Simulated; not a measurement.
# Ga2O3 (R-3c): band gap by G0W0 on HSE06

Wanted: the fundamental gap of Ga2O3 (R-3c) with a many-body correction, and what it costs.

Main program and level: unnamed code; HSE06, then G0W0 on it, plane waves, PAW.

**The experiments to reproduce.**

- Gap 5.6 eV: direct band-to-band gap from Tauc plot; UV-Vis absorption, Tauc plot; film (163 nm mist CVD film on c-plane sapphire) on Al2O3 (sapphire) (“Optical properties of mist CVD grown alpha-Ga2O3”, 2019, arxiv:1907.13072).

- Gap 5.15 eV: optical gap from Tauc plot assuming direct gap; lower end of the 5.15-5.20 eV range for alpha-phase films; UV-vis transmittance/reflectance, Tauc plot; film on c-plane sapphire (“Low temperature growth and optical properties of alpha-Ga2O3 deposited on sapphire by plasma enhanced atomic layer deposition”, 2019, arxiv:1908.06914).

- Gap 5.62 ± 0.02 eV: lowest direct band-to-band transition E0, E parallel to c (M1-type CP); abstract instead prints 5.44 eV, which Table III gives as the exciton energy; generalized spectroscopic ellipsometry, critical-point model; 300 K; film (51.8 nm PAMBE film, fully lattice-relaxed) on m-plane Al2O3 (“Anisotropic dielectric functions, band-to-band transitions, and critical points in alpha-Ga2O3”, 2021, arxiv:2101.06595).

- Gap 5.2 eV: optical gap from Tauc plot assuming direct gap; largest value, film grown at 250 C; UV-vis transmittance/reflectance, Tauc plot; film on c-plane sapphire (“Low temperature growth and optical properties of alpha-Ga2O3 deposited on sapphire by plasma enhanced atomic layer deposition”, 2019, arxiv:1908.06914).

- Gap 5.3 eV: direct optical gap from Tauc plot, upper end of the 5.1-5.3 eV range over the samples; UV-visible transmission; film (mist-CVD epitaxial films grown with different carrier gases) on Al2O3 (0001) (“Influence of Carrier Gases on the Quality of Epitaxial Corundum-Structured α-Ga2O3 Films Grown by Mist Chemical Vapor Deposition Method”, 2019, pmc:6888560).

This is a selection; 1 further report is not listed.

Report form: the programs' logs are mostly left out.

In doubt: masses and optical values from hybrid runs of this build are listed as unsure (step 3), which bears on the screening that GW takes from such a start.

## 1. The structure

Symmetry: R-3c, No. 167, trigonal system. Conventional cell: a = 4.997 Å, b = 4.997 Å, c = 13.451 Å, α = 90.00°, β = 90.00°, γ = 120.00°. Nearest to Ga lie 6 O at 1.93 to 2.08 Å. Nearest to O lie 4 Ga at 1.93 to 2.08 Å. Farther neighbours and most contacts between anions are not listed.

Coordinates:

```cif
data_structure
_symmetry_space_group_name_H-M 'R-3c:H'
_symmetry_Int_Tables_number 167
_cell_length_a 4.9974
_cell_length_b 4.9974
_cell_length_c 13.4506
_cell_angle_alpha 90.000
_cell_angle_beta 90.000
_cell_angle_gamma 120.000
_cell_volume 290.91
loop_
_atom_site_label
_atom_site_type_symbol
_atom_site_symmetry_multiplicity
_atom_site_Wyckoff_symbol
_atom_site_fract_x
_atom_site_fract_y
_atom_site_fract_z
_atom_site_occupancy
Ga1 Ga 12 c 0.66667 0.33333 0.18892 1
O1 O 18 e 0.66667 0.03017 0.08333 1
```

The cell and positions are those that the Materials Project relaxed with its own functionals (PBE, PBE+U or r2SCAN), kept fixed. This is not the form that Ga2O3 usually takes at ambient conditions. The default PAW set here is soft_2. Its files were made with PBE.

## 2. HSE06 levels on the mesh and at the corners of the zone

The screened hybrid is the usual rung above semilocal functionals: a quarter of exact exchange, cut off beyond a few ångström.

This step: DFT, HSE06, plane waves, PAW.

input.yaml

```yaml
crystal:
  lattice:
    - [2.4986991939, 1.4426246522, 4.4835497685]
    - [-2.4986991939, 1.4426246522, 4.4835497685]
    - [0.0, -2.8852493044, 4.4835497685]
  atoms:
    - { symbol: Ga, position: [0.85558558, 0.85558558, 0.85558558] }
    - { symbol: Ga, position: [0.64441442, 0.64441442, 0.64441442] }
    - { symbol: Ga, position: [0.14441442, 0.14441442, 0.14441442] }
    - { symbol: Ga, position: [0.35558558, 0.35558558, 0.35558558] }
    - { symbol: O, position: [0.75, 0.44683282, 0.05316718] }
    - { symbol: O, position: [0.44683282, 0.05316718, 0.75] }
    - { symbol: O, position: [0.05316718, 0.75, 0.44683282] }
    - { symbol: O, position: [0.25, 0.55316718, 0.94683282] }
    - { symbol: O, position: [0.94683282, 0.25, 0.55316718] }
    - { symbol: O, position: [0.55316718, 0.94683282, 0.25] }
kpoints:
  mp_grid: { grid: [4, 4, 4] }
  band_path:
    path:
      - [0.0, 0.0, 0.0]
      - [0.5, 0.5, 0.5]
      - [0.76431389, 0.23568611, 0.5]
      - [0.5, -0.23568611, 0.23568611]
      - [0.5, 0.0, 0.0]
      - [0.36784305, -0.36784305, 0.0]
      - [0.63215695, 0.0, 0.36784305]
      - [0.5, 0.0, 0.5]
      - [0.0, 0.1666666667, -0.1666666667]
    npoints: 1
hamiltonian:
  xc: hse06
scf:
  occupations: { method: fixed }
  n_extra_bands: 7
output:
  eigenvalues: true
```

On the command line:

```
$ dft run input.yaml --threads 3 --pin off --max-ram 92160MiB --backend cuda --events-out ev --progress --plain --runs-dir out --devices 1 --max-vram 13GiB  # rebuilt from the run's record
```

The job ended after 32 s (1 × NVIDIA H100 80GB HBM3 (shared by 6 runs) with 3 threads of AMD EPYC 7R13 (Zen 3), shared host; peak memory 1.5 GiB).

This step gave:

```
gap                     : 4.548 eV
valence top at          : k = (0.000, 0.167, -0.167)
conduction bottom at    : Γ
least direct gap        : 4.796 eV
exact-exchange fraction : 0.25
```

The gap is indirect, with the least direct gap 0.25 eV higher.

## 3. The quasiparticle correction

G0W0 replaces the xc potential by the self-energy, built once from these orbitals. Only a window of levels is corrected, while the sums run over the empty bands that the input names. This step takes hard PAW files.

This step: G0W0 on HSE06, plane waves, PAW.

input.yaml: that of step 2 with these lines changed.

```diff
@@ -18,20 +18,12 @@
   mp_grid: { grid: [4, 4, 4] }
-  band_path:
-    path:
-      - [0.0, 0.0, 0.0]
-      - [0.5, 0.5, 0.5]
-      - [0.76431389, 0.23568611, 0.5]
-      - [0.5, -0.23568611, 0.23568611]
-      - [0.5, 0.0, 0.0]
-      - [0.36784305, -0.36784305, 0.0]
-      - [0.63215695, 0.0, 0.36784305]
-      - [0.5, 0.0, 0.5]
-      - [0.0, 0.1666666667, -0.1666666667]
-    npoints: 1
 hamiltonian:
   xc: hse06
+  pseudopotentials: { kind: paw, source: dft }
 scf:
   occupations: { method: fixed }
-  n_extra_bands: 7
-output:
-  eigenvalues: true
+gw:
+  n_empty_bands: 576
+  ecut_chi: 190.0
+  qp_bands: [v3, c3]
+  qp_kpoints: band_edges
+  screening: { model: contour_deformation }
```

Elapsed: 3.9 min, on 1 × NVIDIA H100 80GB HBM3 (shared by 6 runs) with 3 threads; peak memory 4.1 GiB.

This step gave:

| Quantity | Value |
| --- | --- |
| bands summed | 636 |
| RPA ε∞ on this mesh (eigenvalues) | 3.344, 3.439, 3.439 |
| plane waves in the screening matrix | 563 |
| q-points in the mesh | 64 |
| G0W0 gap on the mesh | 5.529 eV |
| k of the valence top | 0, 0, 0.25 |
| k of the conduction bottom | 0, 0, 0 |
| starting gap on the mesh | 4.623 eV |
| Z at the valence top | 0.8021 |
| Z at the conduction bottom | 0.8553 |
| least direct G0W0 gap on the computed points | 5.734 eV |

The gap on the mesh goes from 4.62 eV to 5.53 eV, a correction of +0.91 eV. Between the two edge states, bare exchange in place of the xc potential would open the gap by 8.67 eV, and correlation takes back 7.76 eV. The start differs from the 4.55 eV found before because this mesh misses an edge (the files differ too).

Limits: finite bands, cutoff and mesh; no spin-orbit coupling. v1 is the top filled band, c1 the lowest empty one. The levels before and after the correction (eV, zero at the valence-band top of each column):

|  | conduction bottom | valence top |
| --- | --- | --- |
| HSE06 | 4.62 | 0.00 |
| G0W0 | 5.53 | 0.00 |

|  | level | occupation | energy (eV) |
| --- | --- | --- | --- |
| HSE06 | Γ v3 | 2 | -0.231 |
| HSE06 | Γ v2-v1 | 2 | -0.196 |
| HSE06 | Γ c1 | 0 | 4.623 |
| HSE06 | Γ c2 | 0 | 8.772 |
| HSE06 | Γ c3 | 0 | 8.774 |
| HSE06 | (0 0 0.25) v3 | 2 | -0.490 |
| HSE06 | (0 0 0.25) v2 | 2 | -0.151 |
| HSE06 | (0 0 0.25) v1 | 2 | 0.000 |
| HSE06 | (0 0 0.25) c1 | 0 | 6.204 |
| HSE06 | (0 0 0.25) c2 | 0 | 8.565 |
| HSE06 | (0 0 0.25) c3 | 0 | 9.397 |
| G0W0 | Γ v3 | 2 | -0.229 |
| G0W0 | Γ v2-v1 | 2 | -0.205 |
| G0W0 | Γ c1 | 0 | 5.529 |
| G0W0 | Γ c2 | 0 | 9.854 |
| G0W0 | Γ c3 | 0 | 9.627 |
| G0W0 | (0 0 0.25) v3 | 2 | -0.516 |
| G0W0 | (0 0 0.25) v2 | 2 | -0.163 |
| G0W0 | (0 0 0.25) v1 | 2 | 0.000 |
| G0W0 | (0 0 0.25) c1 | 0 | 7.195 |
| G0W0 | (0 0 0.25) c2 | 0 | 9.616 |
| G0W0 | (0 0 0.25) c3 | 0 | 10.405 |

How the two edges are built up, in eV (the quasiparticle level is the starting level plus Σx plus Σc less Vxc):

| run | edge | start | Σx | Σc | Vxc | Z | QP |
| --- | --- | --- | --- | --- | --- | --- | --- |
| G0W0 | valence top | 9.19 | -27.51 | 4.01 | -23.20 | 0.80 | 8.89 |
| G0W0 | conduction bottom | 13.81 | -12.68 | -3.75 | -17.04 | 0.86 | 14.42 |

For a hybrid start, Vxc holds its share of exact exchange.

The mesh misses an edge: the HSE06 gap is 4.62 eV on it and 4.55 eV over the chosen points and its own mesh together. Taking the shift of +0.91 eV as rigid gives 5.45 eV for the zone.

## 4. What came out

| Quantity | Value |
| --- | --- |
| HSE06 gap | 4.55 eV, indirect |
| G0W0 gap on the mesh | 5.53 eV, from k = (0.000, 0.000, 0.250) to k = Γ |
| G0W0 gap over the zone (rigid shift) | 5.45 eV |
| GW settings | 4×4×4 mesh, 576 empty bands, screening to 190 eV, hard PAW files |
| known limits | not at the basis limit; no spin-orbit coupling |

In words: G0W0 changes the gap by +0.91 eV, from 4.62 eV to 5.53 eV on the mesh: the valence edge shifts by −0.29 eV and the conduction edge by +0.61 eV on the run's own scale. Z is 0.80 and 0.86 at the edges, as usual for well-defined quasiparticles. The GW step took 3.9 min, about 7.4 times the 32 s of the HSE06 step. Bands and cutoff are finite, so the gap is not at the basis limit. The miss can reach some tenths of an eV and take either sign; the mesh is an error of its own. Against experiment, by G0W0@HSE06: the direct gap of 5.73 eV lies +0.13 eV from the measured 5.6 eV (direct, on Al2O3 (sapphire), 2019); the direct gap of 5.73 eV lies +0.58 eV from the measured 5.15 eV (direct, on c-plane sapphire, 2019); the direct gap of 5.73 eV lies +0.11 eV from the measured 5.62 ± 0.02 eV (direct, 300 K, on m-plane Al2O3, 2021); the direct gap of 5.73 eV lies +0.53 eV from the measured 5.2 eV (direct, on c-plane sapphire, 2019); the direct gap of 5.73 eV lies +0.43 eV from the measured 5.3 eV (direct, on Al2O3 (0001), 2019). An exciton line or allowed optical edge lies below the quasiparticle gap by the binding energy; a forbidden edge can push the onset above it. The calculation has static nuclei and no excitons; a measured gap holds zero-point and thermal motion, which mostly lowers it. The many-body steps are scalar-relativistic: spin-orbit coupling is not in them.

[Paths, hosts, dates, memory and timing lines, banners, echoed tables and standing remarks are left out of the program output.]

[Logs are printed without paths, hosts, clocks, repeated set-up lines and the standing remarks that a program may print on its own settings, such as how far it seeks lower states.]

[Runs of the session that timed out or met a known fault of the program may be left out.]

[Cells called generated may have been cut or substituted from an entry of the Crystallography Open Database or the Materials Project.]

[Hosts, paths, dates, database ids (printed as entryN), source tags and the programs' standing remarks are cut or masked in the printed files.]
